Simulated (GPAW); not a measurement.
Computed results, one entry a study.

```
! title: CsI (Fm-3m): G0W0 with GPAW, start to end
! method: DFT, LDA, plane waves, PAW (and 1 further level or step)
! program: GPAW 26.7.0
! settings of one run: cutoff 450 eV, GPAW PAW setups 1.2.1 data release, 4×4×4 k-mesh, nbands 410
! cost: 3 runs, 92 s in all on 4 MPI ranks of Arm Neoverse V2, shared host (the runs of this entry)
! notes: The cell and positions are those that the Materials Project relaxed with its own functionals (PBE, PBE+U or r2SCAN), kept fixed. This is not the form that CsI usually takes at ambient conditions. Limits: no spin-orbit coupling. Bands and cutoff are finite, so the gap is not at the basis limit. The miss can reach some tenths of an eV and take either sign; the mesh is an error of its own.
! LDA gap: 3.54 eV, direct
! G0W0 gap on the mesh: 5.71 eV
! GW settings: 4×4×4 mesh, 186 bands, screening to 78 eV, Godby-Needs plasmon pole
! known limits: not at the basis limit; no spin-orbit coupling
CELL_PARAMETERS angstrom
0.00000 3.90508 3.90508
3.90508 0.00000 3.90508
3.90508 3.90508 0.00000
ATOMIC_POSITIONS crystal
Cs 0.00000 0.00000 0.00000
I 0.50000 0.50000 0.50000
```

[Paths, hosts, dates, memory and timing lines, banners, echoed tables and standing remarks are left out of the program output.]

[Logs are printed without paths, hosts, clocks, repeated set-up lines and the standing remarks that a program may print on its own settings, such as how far it seeks lower states.]

[Runs of the session that timed out or met a known fault of the program may be left out.]

[Hosts, paths, dates, database ids (printed as entryN), source tags and the programs' standing remarks are cut or masked in the printed files.]
